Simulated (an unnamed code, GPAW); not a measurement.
# Optical response of a layer of PtSe2 (model structure), part 2 of 2

Aim: how much light one layer of PtSe2 (model structure) absorbs, and at which energies. The cell was made here by substitution or stacking, whether or not such a phase is known. The cell is first relaxed with the unnamed code.

GPAW 26.7.0; DFT, PBE, plane-wave PAW (GPAW data sets), scalar-relativistic, RPA, optical limit.

So far: The starting structure; Relaxation.

## (3) Ground state

First the ground state: is it a metal or has it a gap?

This step: DFT, PBE, plane-wave PAW (GPAW data sets), scalar-relativistic, ground state (GPAW 26.7.0).

The cell differs from the one that the last finished run ended in (c 28.592 → 18.601 Å).

gs.py reads:

```python
from ase import Atoms
from ase.dft.bandgap import bandgap
from gpaw import GPAW, PW, FermiDirac

atoms = Atoms(['Pt', 'Se', 'Se'],
              cell=[[3.748426024034, -0.000000002893, 0.000000000000],
                    [-1.874213009511, 3.246232162467, 0.000000000000],
                    [0.000000000000, 0.000000000000, 18.600500000000]],
              scaled_positions=[[0.333333333333, 0.666666666667, 0.500000000000],
                                [0.000000000000, 0.000000000000, 0.570287143900],
                                [0.666666666667, 0.333333333333, 0.429712856100]],
              pbc=[True, True, False])
atoms.calc = GPAW(mode=PW(500), xc='PBE', kpts={'size': (7, 7, 1), 'gamma': True},
                  occupations=FermiDirac(0.05), maxiter=150, txt='gs.txt')
print('energy (eV)', atoms.get_potential_energy())
print('Fermi level (eV)', atoms.calc.get_fermi_level())
print('valence electrons', atoms.calc.get_number_of_electrons())
print('gap (eV)', bandgap(atoms.calc, output=None)[0])
print('direct gap (eV)', bandgap(atoms.calc, direct=True, output=None)[0])
atoms.calc.write('gs.gpw')
```

The run is started by

```console
$ OMP_NUM_THREADS=1 python gs.py
```

Numbers of over 12 decimals in the logs are rounded to 6 here.

What it wrote:

```text
__  _  _
 | _ |_)|_||  |
 |__||  | ||/\| - 26.7.0

Versions:
  Python: 3.12.14
  ASE:    3.29.0
  Numpy:  2.5.5
  Scipy:  1.18.1
  Libxc:  7.0.0

Input parameters:
  mode=PW(ecut=500.0),
  kpts=MonkhorstPack(size=(7, 7, 1), gamma=True),
  maxiter=150,
  occupations=Occupations(name='fermi-dirac', width=0.05, fixmagmom=False),
  xc=XC(name='PBE')

Diagonalizing LCAO Hamiltonian
Converting LCAO to pw mode

       Set

            Se

Atoms  # Å, Bohr magnetons
|   | symbol |        x |        y |         z |    initial magnetic moments |
| 0 |     Pt | 0.000000 | 2.164155 |  9.300250 | ( 0.0000,  0.0000,  0.0000) |
| 1 |     Se | 0.000000 | 0.000000 | 10.607626 | ( 0.0000,  0.0000,  0.0000) |
| 2 |     Se | 1.874213 | 1.082077 |  7.992874 | ( 0.0000,  0.0000,  0.0000) |

Unit cell  # Å
| periodic |         x |         y |         z |   lengths |     angles |
|      yes |  3.748426 | -0.000000 |  0.000000 |  3.748426 |  90.000000 |
|      yes | -1.874213 |  3.246232 |  0.000000 |  3.748426 |  90.000000 |
|       no |  0.000000 |  0.000000 | 18.600500 | 18.600500 | 120.000000 |

Number of symmetries: 6
Symmetry operations  # r_c * U_cc + t_c -> r_c
|   | kind |            matrix            |
| 0 |  σ   |  1, 1, 0,  0,-1, 0,  0, 0, 1 |
| 1 |  E   |  1, 0, 0,  0, 1, 0,  0, 0, 1 |
| 2 |  C3  |  0, 1, 0, -1,-1, 0,  0, 0, 1 |
| 3 |  σ   |  0,-1, 0, -1, 0, 0,  0, 0, 1 |
| 4 |  σ   | -1, 0, 0,  1, 1, 0,  0, 0, 1 |
| 5 |  C3  | -1,-1, 0,  1, 0, 0,  0, 0, 1 |

BZ-sampling:
  Number of BZ points: 49
  Number of IBZ points: 8

  Monkhorst-Pack size: [7, 7, 1]
  Monkhorst-Pack shift: [0, 0, 0]

K-points  # in reciprocal-cell coordinates
|   |                                coordinates |     weight |
| 0 | (  0.00000000,   0.00000000,   0.00000000) | 0.02040816 |
| 1 | (  0.14285714,   0.00000000,   0.00000000) | 0.12244898 |
| 2 | (  0.28571429,  -0.14285714,   0.00000000) | 0.12244898 |
| 3 | (  0.28571429,   0.00000000,   0.00000000) | 0.12244898 |
| 4 | (  0.42857143,  -0.14285714,   0.00000000) | 0.24489796 |
| 5 | (  0.42857143,   0.00000000,   0.00000000) | 0.12244898 |
| 6 | (  0.42857143,   0.28571429,   0.00000000) | 0.12244898 |
| 7 | (  0.42857143,   0.42857143,   0.00000000) | 0.12244898 |

Plane wave coefficients: 5774
Cutoff: 500.0 eV

Spin-components: 1 (collinear spins)
Bands:           20
Projectors:      16
Spin-degeneracy: 2
Datatype:        complex128

Parallelization:
  kpt:    1
  domain: 1
  band:   1

Density:
  Valence electrons: 28.0
  Components: 1
  Grid points: [20 20 96]
  Charge: 0.0  # |e|

Potential:
  Grid points: [20 20 96]

species:
  Pt:
    name:    Platinum
    id:
    Z:       78.0
    valence: 16
    core:    62
    charge:  0.0  # [|e|]
    compensation charges:
      type: gauss
      rc: 0.41  # [Å]
      lmax: 2
    cutoffs:
      filter: 2.26  # [Å]
      core: 2.26  # [Å]
    projectors
    | kind |    occ | energy [eV] | rcut [Å] |
    |   6s |  1.000 |      -5.628 |    1.307 |
    |   5p |  6.000 |     -56.051 |    1.371 |
    |   6p |  0.000 |      -0.845 |    1.371 |
    |   5d |  9.000 |      -6.153 |    1.307 |
    |    s |        |      21.583 |    1.307 |
    |    d |        |      21.058 |    1.307 |

    Using partial waves for Pt as LCAO basis

  Se:
    name:    Selenium
    id:
    Z:       34.0
    valence: 6
    core:    28
    charge:  0.0  # [|e|]
    compensation charges:
      type: gauss
      rc: 0.27  # [Å]
      lmax: 2
    cutoffs:
      filter: 1.77  # [Å]
      core: 2.67  # [Å]
    projectors
    | kind |    occ | energy [eV] | rcut [Å] |
    |   4s |  2.000 |     -17.277 |    0.847 |
    |   4p |  4.000 |      -6.512 |    1.005 |
    |    s |        |       9.935 |    0.847 |
    |    p |        |      20.699 |    1.005 |
    |    d |        |       0.000 |    0.847 |

    Using partial waves for Se as LCAO basis

Reference energy: -632582.427029  # eV

eigensolver:
  PPCG
  Converge bands: occupied
  niter=2

density mixing:
  MSR1-Mixer
  Pratt-step length: 0.05
  Maximum mixing coefficient: 0.75
  Old densities: 10
  SVD Regularization: 0.005
  Good broyden scale: 1.0
  Trust region scale: 1.0
  Backstep threshold: 4.0
  History deletion threshold: 6.0
  Fourier metric: weight=20.0, sigma=0.015

occupation numbers:
  Fermi-Dirac:
    width: 0.0500  # eV

poisson solver:
  ecut: 4000.0  # eV

xc functional:
  name: PBE with 2 nearest neighbor stencil

convergence criteria:
- Maximum [total energy] change in last 3 cyles: 0.0005 eV / valence electron
- Maximum integral of absolute [dens]ity change: 0.0001 electrons / valence electron
- Maximum integral of absolute [eigenst]ate change: 4e-08 eV^2 / valence electron
maximum number of iterations: 150

SCF iterations
|iter     |      energy | eigst |  dens |
|iter:   1||  -15.520828 | +0.18 |       |
|iter:   2||  -15.165481 | -1.49 | -1.11 |
|iter:   3||  -14.610187 | -1.24 | -1.18 |
|iter:   4||  -14.586454 | -2.48 | -1.57 |
|iter:   5||  -14.572600 | -2.78 | -1.82 |
|iter:   6||  -14.572480c| -3.55 | -2.55 |
|iter:   7||  -14.572588c| -4.11 | -3.10 |
|iter:   8||  -14.572589c| -4.64 | -3.52 |
|iter:   9||  -14.572585c| -5.06 | -3.63 |
|iter:  10||  -14.572586c| -5.54 | -4.50c|
|iter:  11||  -14.572586c| -5.98 | -4.89c|
|iter:  12||  -14.572586c| -6.45 | -5.55c|
|iter:  13||  -14.572586c| -6.90 | -5.95c|
|iter:  14||  -14.572586c| -7.34 | -6.41c|
|iter:  15||  -14.572586c| -7.66c| -6.75c|

Converged in 15 steps
Energy contributions relative to reference atoms: (reference = -632582.427029)

Energy contributions:
  Kinetic:          -0.313378
  Coulomb:          -2.838929
  Zero:             -0.522419
  External:          0.000000
  Xc:              -10.897860
  Entropy:          -0.000000
  Spinorbit:         0.000000
  ----------------------------
  Free energy:     -14.572586
  Extrapolated:    -14.572586

dipole moment: (-7.143591, -11.801400, 0.000141)  # |e|*Ang

Fermi level: -1.491
Eigenvalues  # (at kpt = [0.000, 0.000, 0.000])
| band index |      eig [eV] | occ [0-2] |
|          0 |       -54.973 |     2.000 |
|        ... |               |           |
|          6 |        -7.246 |     2.000 |
|          7 |        -7.207 |     2.000 |
|          8 |        -5.037 |     2.000 |
|          9 |        -5.037 |     2.000 |
|         10 |        -3.434 |     2.000 |
|         11 |        -2.808 |     2.000 |
|         12 |        -2.256 |     2.000 |
|         13 |        -2.256 |     2.000 |
|         14 |         0.672 |     0.000 |
|         15 |         0.672 |     0.000 |
|         16 |         2.281 |     0.000 |
|         17 |         3.054 |     0.000 |
|         18 |         3.390 |     0.000 |
|         19 |         3.448 |     0.000 |

Gap: 1.507 eV
Transition (v -> c):
  (s=0, k=0, n=13, [0.00, 0.00, 0.00]) -> (s=0, k=3, n=14, [0.29, 0.00, 0.00])
Direct/indirect transitions are different
Direct gap: 1.678 eV
Transition at: (s=0, k=2, n=13, [0.29, -0.14, 0.00])
vacuum-level: 3.481  # V

--- standard output ---
energy (eV) -14.572586
Fermi level (eV) -1.491135
valence electrons 28.0
gap (eV) 1.506702
direct gap (eV) 1.678356
```

Hardware: 1 thread of Intel Xeon Platinum 8375C at 2.90GHz (Ice Lake), shared host.

This step gave:

| Quantity | Value |
| --- | --- |
| energy | -14.57 eV |
| Fermi energy | -1.491 eV |
| gap on the k-mesh | 1.507 eV |
| direct gap on the mesh | 1.678 eV |
| electrons | 28 |

There is a gap, 1.51 eV on this mesh (points off the mesh can give less), so no carriers' term is needed.

## (4) Bands for the response

At the fixed density, many empty bands are solved on the mesh of the response, since the spectrum sums over them.

This step: DFT, PBE, plane-wave PAW (GPAW data sets), scalar-relativistic, bands at fixed density (GPAW 26.7.0).

nscf.py reads:

```python
from ase.dft.bandgap import bandgap
from gpaw import GPAW, FermiDirac

calc = GPAW('gs.gpw').fixed_density(kpts={'size': (18, 18, 1), 'gamma': True}, nbands=58, convergence={'bands': 52},
                                    occupations=FermiDirac(0.001), txt='nscf.txt')
print('gap (eV)', bandgap(calc, output=None)[0])
print('direct gap (eV)', bandgap(calc, direct=True, output=None)[0])
print('top band over the Fermi level (eV)', min(calc.get_eigenvalues(kpt=k)[51] for k in range(len(calc.get_ibz_k_points()))) - calc.get_fermi_level())
calc.write('full.gpw', mode='all')
```

The run is started by

```console
$ OMP_NUM_THREADS=1 python nscf.py
```

What it wrote:

```text
Diagonalizing LCAO Hamiltonian
Converting LCAO to pw mode
convergence criteria:
- Maximum integral of absolute [eigenst]ate change: 4e-08 eV^2 / valence electron
maximum number of iterations: 150

SCF iterations
|iter     |      energy | eigst |  dens |
|iter:   1||             | +3.53 |       |
|iter:   2||             | +2.08 |       |
|iter:   3||             | +1.12 |       |
|iter:   4||             | -0.12 |       |
|iter:   5||             | -1.20 |       |
|iter:   6||             | -2.10 |       |
|iter:   7||             | -2.87 |       |
|iter:   8||             | -3.67 |       |
|iter:   9||             | -4.40 |       |
|iter:  10||             | -5.11 |       |
|iter:  11||             | -5.73 |       |
|iter:  12||             | -6.38 |       |
|iter:  13||             | -6.94 |       |
|iter:  14||             | -7.37 |       |
|iter:  15||             | -7.76c|       |
SCF steps: 15
  __  _  _
 | _ |_)|_||  |
 |__||  | ||/\| - 26.7.0

Versions:
  Python: 3.12.14
  ASE:    3.29.0
  Numpy:  2.5.5
  Scipy:  1.18.1
  Libxc:  7.0.0

Input parameters:
  mode=PW(ecut=500.0),
  convergence={'bands': 52},
  gpts=array([20, 20, 96]),
  kpts=MonkhorstPack(size=(18, 18, 1), gamma=True),
  maxiter=150,
  nbands=58,
  occupations=Occupations(name='fermi-dirac', width=0.001, fixmagmom=False),
  parallel={},
  xc=XC(name='PBE')

--- standard output ---
gap (eV) 1.360487
direct gap (eV) 1.484248
top band over the Fermi level (eV) 17.846085
```

Numbers from this step:

| Item | Value |
| --- | --- |
| gap on the k-mesh | 1.360 eV |
| direct gap on the mesh | 1.484 eV |

## (5) Dielectric function, RPA

Transitions between filled and empty bands, summed over the zone, give the optical response, so mesh, band count and broadening shape it.

The induced potential is part of this response.

This step: DFT, PBE, plane-wave PAW (GPAW data sets), scalar-relativistic, RPA, optical limit (GPAW 26.7.0).

df.py reads:

```python
from gpaw.response.df import DielectricFunction

df = DielectricFunction('full.gpw', frequencies={'type': 'nonlinear', 'domega0': 0.03, 'omega2': 8},
                        ecut=30,
                        eta=0.15,
                        nbands=52,
                        truncation='2D',
                        txt='df.txt')
for direction in ['x', 'z']:
    df.get_polarizability(xc='RPA', direction=direction, filename=f'df_{direction}.csv')
```

The run is started by

```console
$ OMP_NUM_THREADS=1 python df.py
```

What it wrote:

```text
Using integrator: PointIntegrator
NonLinearFrequencyDescriptor(from 0.000 to 73.623 eV, 511 points)
Nonperiodic BCs:  [False False  True]
Using integrator: PointIntegrator
NonLinearFrequencyDescriptor(from 0.000 to 73.623 eV, 511 points)
Nonperiodic BCs:  [False False  True]

Calculating chi0 body with:
    Ground state adapter containing:
    Number of spins: 1
    Number of kpoints: 324
    Number of irreducible kpoints: 37
    Number of completely occupied states: 14
    Number of partially occupied states: 14

    Linear response parametrization:
    q_c: [0.0, 0.0, 0.0]
    Number of frequency points: 511
    Planewave cutoff: 30.0
    Number of bands: 52
    Number of planewaves: 95
    Broadening (eta): 0.15

Integrating chi0 body.

Symmetries of q_c:
    Direct symmetries (Uq -> q): 6
    Indirect symmetries (TUq -> q): 6
In total 12 allowed symmetries.

37 groups of equivalent kpoints. 88.580247% reduction.

Integral kind: spectral function

Calculating chi0 optical extensions with:
    Ground state adapter containing:
    Number of spins: 1
    Number of kpoints: 324
    Number of irreducible kpoints: 37
    Number of completely occupied states: 14
    Number of partially occupied states: 14

    Linear response parametrization:
    Number of frequency points: 511
    Planewave cutoff: 30.0
    Number of bands: 52
    Number of planewaves: 95
    Broadening (eta): 0.15
Integrating chi0 head and wings.

Symmetries of q_c:
    Direct symmetries (Uq -> q): 6
    Indirect symmetries (TUq -> q): 6
In total 12 allowed symmetries.

37 groups of equivalent kpoints. 88.580247% reduction.

Integral kind: spectral function wings
```

Numbers from this step:

```
static polarisability along x : 7.239 Å
strongest absorbance peak     : 6.406 eV
peak absorbance               : 15.58 %
```

Values under the direct gap are tails of Lorentzian lines. Absorbance of the free sheet, E ∥ x against photon energy; read off at these points:

photon energy (eV), absorbance of the free sheet, E ∥ x (%) and a bar:
```
     0.00        0.0 
     0.50        0.1 
     1.00        0.5 #
     1.50        5.7 ###########
     2.00       12.0 #######################
     2.50       10.0 ###################
     2.82       11.3 ######################
     3.00       10.0 ###################
     3.50        9.7 ###################
     4.00        7.5 ##############
     4.50        6.2 ############
     5.00        6.5 ############
     5.50        6.2 ############
     6.00       12.2 #######################
     6.39       15.6 ##############################
     6.50       15.3 #############################
     7.00       12.3 ########################
     7.50        7.1 ##############
     8.00        5.2 ##########
     8.50        4.2 ########
     9.00        4.1 ########
     9.50        5.7 ###########
    10.00        5.9 ###########
    10.50        6.0 ############
    11.00        7.3 ##############
    11.50        7.5 ###############
    12.00        7.1 ##############
    12.34        9.3 ##################
    12.50        8.7 #################
    13.00        6.9 #############
    13.50        5.5 ###########
    14.00        5.4 ##########
    14.50        5.0 ##########
```

The Im polarisability per area has structure finer than the step of the table below, so its rows give means over 0.5 eV, whole bins alone (the curve runs from 0 to 15.0 eV). Peaks (eV: height): E ∥ x 1.80: 11.9, 6.39: 4.57; E ∥ z 3.81: 0.0649, 12.59: 0.272, 13.77: 0.268.

Values under the direct gap are tails of Lorentzian lines. Table of Im polarisability per area by photon energy; means over each step:

```
photon energy (eV)  E ∥ x (Å)  E ∥ z (Å)
               0.5      0.252     9.2e-4
               1.0      0.942    0.00239
               1.5       6.53    0.00829
               2.0       10.3     0.0316
               2.5       6.95     0.0492
               3.0       6.01     0.0377
               3.5       4.63     0.0494
               4.0       3.33     0.0600
               4.5       2.31     0.0306
               5.0       2.12     0.0341
               5.5       2.07     0.0833
               6.0       3.65      0.106
               6.5       4.15      0.106
               7.0       2.97      0.113
               7.5       1.67      0.131
               8.0       1.08      0.121
               8.5      0.817      0.128
               9.0      0.771      0.143
               9.5      0.966      0.132
              10.0      0.984      0.136
              10.5      0.984      0.158
              11.0       1.12      0.164
              11.5       1.09      0.161
              12.0       1.04      0.199
              12.5       1.19      0.256
              13.0      0.907      0.224
              13.5      0.697      0.245
              14.0      0.643      0.254
              14.5      0.570      0.247
```

Table of Re polarisability per area by photon energy:

```
photon energy (eV)  E ∥ x (Å)  E ∥ z (Å)
               0.0       7.24      0.382
               0.5       7.60      0.383
               1.0       9.09      0.388
               1.5       12.7      0.400
               2.0       3.27      0.409
               2.5       1.87      0.391
               3.0     -0.438      0.382
               3.5     -0.304      0.399
               4.0      -1.16      0.376
               4.5     -0.270      0.372
               5.0      0.144      0.426
               5.5       1.06      0.430
               6.0       1.15      0.420
               6.5      -1.03      0.395
               7.0      -1.85      0.407
               7.5      -1.96      0.386
               8.0      -1.35      0.376
               8.5     -0.955      0.404
               9.0     -0.534      0.379
               9.5     -0.375      0.382
              10.0     -0.347      0.395
              10.5     -0.333      0.401
              11.0     -0.316      0.398
              11.5     -0.523      0.413
              12.0     -0.389      0.437
              12.5     -0.720      0.417
              13.0     -0.809      0.360
              13.5     -0.731      0.411
              14.0     -0.662      0.361
              14.5     -0.630      0.369
```

## (6) Summary of results

| Property | Result |
| --- | --- |
| static polarisability along x | 7.24 Å |
| strongest absorbance peak | 6.41 eV |
| peak absorbance | 15.6 % |

**Reading.** At this level (PBE, RPA) the PtSe2 sheet has a static in-plane polarisability of 7.24 Å and absorbs 9.4 % of green light at normal incidence. In the base run the highest peak of the absorbance is 15.6 % of normally incident light, at 6.41 eV (E ∥ x, up to 15 eV). On the mesh the gap is 1.36 eV and the least direct gap 1.48 eV, so on this mesh the band edges lie at different points. Excitons and phonon-assisted transitions are missing; PBE gaps are as a rule too small, which pulls the onset down and the polarisability up. Spin-orbit coupling is left out although heavy atoms are present. The sum runs over mesh points, so small or evenly spaced maxima can still be ripples of the mesh. GPAW gives the polarisability directly, with the Coulomb interaction cut off across the sheet. In this version of GPAW the matrix elements of the optical limit are incomplete, which can lower ε − 1 by up to a tenth where first-row anions or d states rule, and shift it by more in d metals.

[Machine, clock and banner lines and Python warnings are left out of the logs.]

[Logs are printed without paths, hosts, clocks, repeated set-up lines and the standing remarks that a program may print on its own settings, such as how far it seeks lower states.]

[Hosts, paths, dates, database ids (printed as entryN), source tags and the programs' standing remarks are cut or masked in the printed files.]
